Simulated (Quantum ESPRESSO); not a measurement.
**Energy-loss spectra of MgS (Niningerite) at finite momentum**

What would EELS show for MgS (Niningerite) at finite q?

Method: DFT, PBE, plane waves with norm-conserving potentials (PseudoDojo), scalar-relativistic, Liouville-Lanczos linear response at finite momentum transfer, in Quantum ESPRESSO 7.5.

Most raw output is cut from this account.

## (1) The structure

It takes space group Fm-3m (No. 225, cubic). Conventional cell: a = 5.203 Å, b = 5.203 Å, c = 5.203 Å, α = 90.00°, β = 90.00°, γ = 90.00°. S has 6 Mg at 2.60 Å nearest. Nearest to Mg lie 6 S at 2.60 Å. Farther neighbours and most contacts between anions are not listed.

Structure file:

```cif
data_structure
_symmetry_space_group_name_H-M 'P 1'
_symmetry_Int_Tables_number 1
_cell_length_a 3.6793
_cell_length_b 3.6793
_cell_length_c 3.6793
_cell_angle_alpha 60.000
_cell_angle_beta 60.000
_cell_angle_gamma 60.000
_cell_volume 35.22
loop_
_atom_site_label
_atom_site_type_symbol
_atom_site_fract_x
_atom_site_fract_y
_atom_site_fract_z
_atom_site_occupancy
S1 S 0.50000 0.50000 0.50000 1
Mg2 Mg 0.00000 0.00000 0.00000 1
```

## (2) Ground state

The self-consistent density comes first; it also tells whether there is a gap, which decides the occupations and the need for a Drude term.

This step: DFT, PBE, plane waves with norm-conserving potentials (PseudoDojo), scalar-relativistic, ground state (Quantum ESPRESSO 7.5).

File scf.in:

```
&control
  calculation = 'scf'
  prefix = 'x'
  outdir = './tmp'
  pseudo_dir = './'
  verbosity = 'high'
/
&system
  ibrav = 0
  nat = 2
  ntyp = 2
  ecutwfc = 90
  occupations = 'smearing'
  smearing = 'fd'
  degauss = 0.003675
  nbnd = 12
/
&electrons
  conv_thr = 1e-09
  electron_maxstep = 100
/
ATOMIC_SPECIES
  S 1.0 S.upf
  Mg 1.0 Mg.upf
CELL_PARAMETERS angstrom
  0.000000000000 2.601650000000 2.601650000000
  2.601650000000 0.000000000000 2.601650000000
  2.601650000000 2.601650000000 0.000000000000
ATOMIC_POSITIONS crystal
  S 0.500000000000 0.500000000000 0.500000000000
  Mg 0.000000000000 0.000000000000 0.000000000000
K_POINTS automatic
  7 7 7 0 0 0
```

Command:

```
> mpirun -n 4 pw.x -nk 4 -in scf.in
```

Wall time 3.5 s (4 MPI ranks of Arm Neoverse V2, shared host); peak memory 0.07 GiB.

Numbers from this step:

| Item | Value |
| --- | --- |
| total energy | -141.1 Ry |
| gap on the k-mesh | 2.998 eV |
| direct gap on the mesh | 3.712 eV |

There is a gap, 3.00 eV on this mesh (points off the mesh can give less).

## (3) Ground state with the final occupations

The ground state once more, with the occupations that the first run showed to fit.

scf.in, as its differences from that of step 2:

```diff
@@ -12,6 +12,3 @@
   ecutwfc = 90
-  occupations = 'smearing'
-  smearing = 'fd'
-  degauss = 0.003675
-  nbnd = 12
+  occupations = 'fixed'
 /
```

Command:

```
> mpirun -n 4 pw.x -nk 4 -in scf.in
```

It took 3.4 s on 4 MPI ranks; peak memory 0.07 GiB; 13 s of CPU time.

## (4) Loss function, TDDFT

At finite momentum transfer the loss function −Im 1/ε shows plasmons and single-particle transitions.

This step: DFT, PBE, plane waves with norm-conserving potentials (PseudoDojo), scalar-relativistic, Liouville-Lanczos linear response at finite momentum transfer (Quantum ESPRESSO 7.5).

File eels.in:

```
&lr_input
  prefix = 'x'
  outdir = './tmp'
  restart = .false.
/
&lr_control
  calculator = 'lanczos'
  itermax = 300
  q1 = 0.17567
  q2 = 0.0
  q3 = 0.0
  approximation = 'TDDFT'
  pseudo_hermitian = .true.
/
```

File spectrum.in:

```
&lr_input
  prefix = 'x'
  outdir = './tmp'
  eels = .true.
  itermax0 = 300
  itermax = 20000
  extrapolation = 'osc'
  epsil = 0.02205
  units = 1
  start = 0.0
  end = 40
  increment = 0.08
/
```

Command:

```
> mpirun -n 4 turbo_eels.x -nk 4 -in eels.in
> turbo_spectrum.x -in spectrum.in
```

Run time: 2.3 min. Hardware: 4 MPI ranks; peak memory 0.16 GiB.

Read-outs, printed or worked out from the files:

- f-sum rule violated by: 59.28 %
- centre of weight of the strongest loss peak in the window: 18.25 eV

|q| = 0.30 Å⁻¹. The momentum lies along (1.00, 0.00, 0.00); sum at mesh points, not converged in k. Loss function −Im 1/ε(q,E), q = 0.30 Å⁻¹ against energy loss; read off at these points:

```
energy loss (eV)  loss function −Im 1/ε(q,E), q = 0.30 Å⁻¹
               0                                         0
               2                                   0.00359
               4                                   0.00836
               6                                    0.0182
               8                                     0.138
              10                                     0.267
              12                                     0.400
              14                                     0.686
              16                                      1.49
              18                                      2.95
              20                                      1.85
              22                                     0.896
              24                                     0.589
              26                                     0.461
              28                                     0.311
              30                                     0.170
              32                                    0.0958
              34                                    0.0612
              36                                    0.0444
              38                                    0.0359
              40                                    0.0319
```

The loss function −Im 1/ε(q,E), q = 0.30 Å⁻¹ has its highest peak at 18.2 eV.

## (5) Loss function, RPA

The inverse dielectric function at finite momentum is what electrons and inelastic X-rays measure.

eels.in, as its differences from that of step 4:

```diff
@@ -11,3 +11,3 @@
   q3 = 0.0
-  approximation = 'TDDFT'
+  approximation = 'RPA_with_CLFE'
   pseudo_hermitian = .true.
```

spectrum.in is that of step 4.

Run time: 2.2 min. Hardware: 4 MPI ranks; peak memory 0.16 GiB.

This step gave:

| Item | Value |
| --- | --- |
| f-sum rule violated by | 59.31 % |
| centre of weight of the strongest loss peak in the window | 18.37 eV |

|q| = 0.30 Å⁻¹. The momentum lies along (1.00, 0.00, 0.00); sum at mesh points, not converged in k. Table of loss function −Im 1/ε(q,E), q = 0.30 Å⁻¹ by energy loss; read off at these points:

```
energy loss (eV)  loss function −Im 1/ε(q,E), q = 0.30 Å⁻¹
             0.0                                         0
             1.0                                   0.00169
             2.0                                   0.00350
             3.0                                   0.00557
             4.0                                   0.00814
             5.0                                    0.0117
             6.0                                    0.0174
             7.0                                    0.0308
             8.0                                     0.121
             9.0                                     0.232
            10.0                                     0.294
            11.0                                     0.353
            12.0                                     0.427
            13.0                                     0.532
            14.0                                     0.694
            15.0                                     0.954
            16.0                                      1.38
            17.0                                      2.02
            18.0                                      2.61
            18.4                                      2.67
            19.0                                      2.49
            20.0                                      1.83
            21.0                                      1.25
            22.0                                     0.893
            23.0                                     0.687
            24.0                                     0.571
            25.0                                     0.507
            26.0                                     0.469
            27.0                                     0.435
            28.0                                     0.387
            29.0                                     0.319
            30.0                                     0.248
            31.0                                     0.186
            32.0                                     0.140
            33.0                                     0.108
            34.0                                    0.0851
            35.0                                    0.0693
            36.0                                    0.0581
            37.0                                    0.0501
            38.0                                    0.0442
            39.0                                    0.0400
            40.0                                    0.0369
```

The centre of weight of the strongest loss peak goes from 18.2 to 18.4 eV, at about the same cost.

## (6) Outcome

| Property | Result |
| --- | --- |
| centre of weight of the strongest loss peak in the window (loss function, TDDFT, q = 0.30 per Å) | 18.2 eV |
| centre of weight of the strongest loss peak in the window (loss function, RPA, q = 0.30 per Å) | 18.4 eV |

What this shows: The centre of weight of the loss peak changes by under 1 % in “loss function, RPA”. At q = 0.30 Å⁻¹ the loss function has distinct maxima near 18.2 eV. Heights and fine structure depend on the k-mesh and the broadening typed, and on the length of the Lanczos chain. The window ends at 40 eV, and stronger loss can lie above it. Excitons are missing, and the PBE gap shifts the onset of loss.

[Machine, clock, banner and «Message from routine» lines are left out of the logs.]

[Logs are printed without paths, hosts, clocks, repeated set-up lines and the standing remarks that a program may print on its own settings, such as how far it seeks lower states.]

[Hosts, paths, dates, database ids (printed as entryN), source tags and the programs' standing remarks are cut or masked in the printed files.]
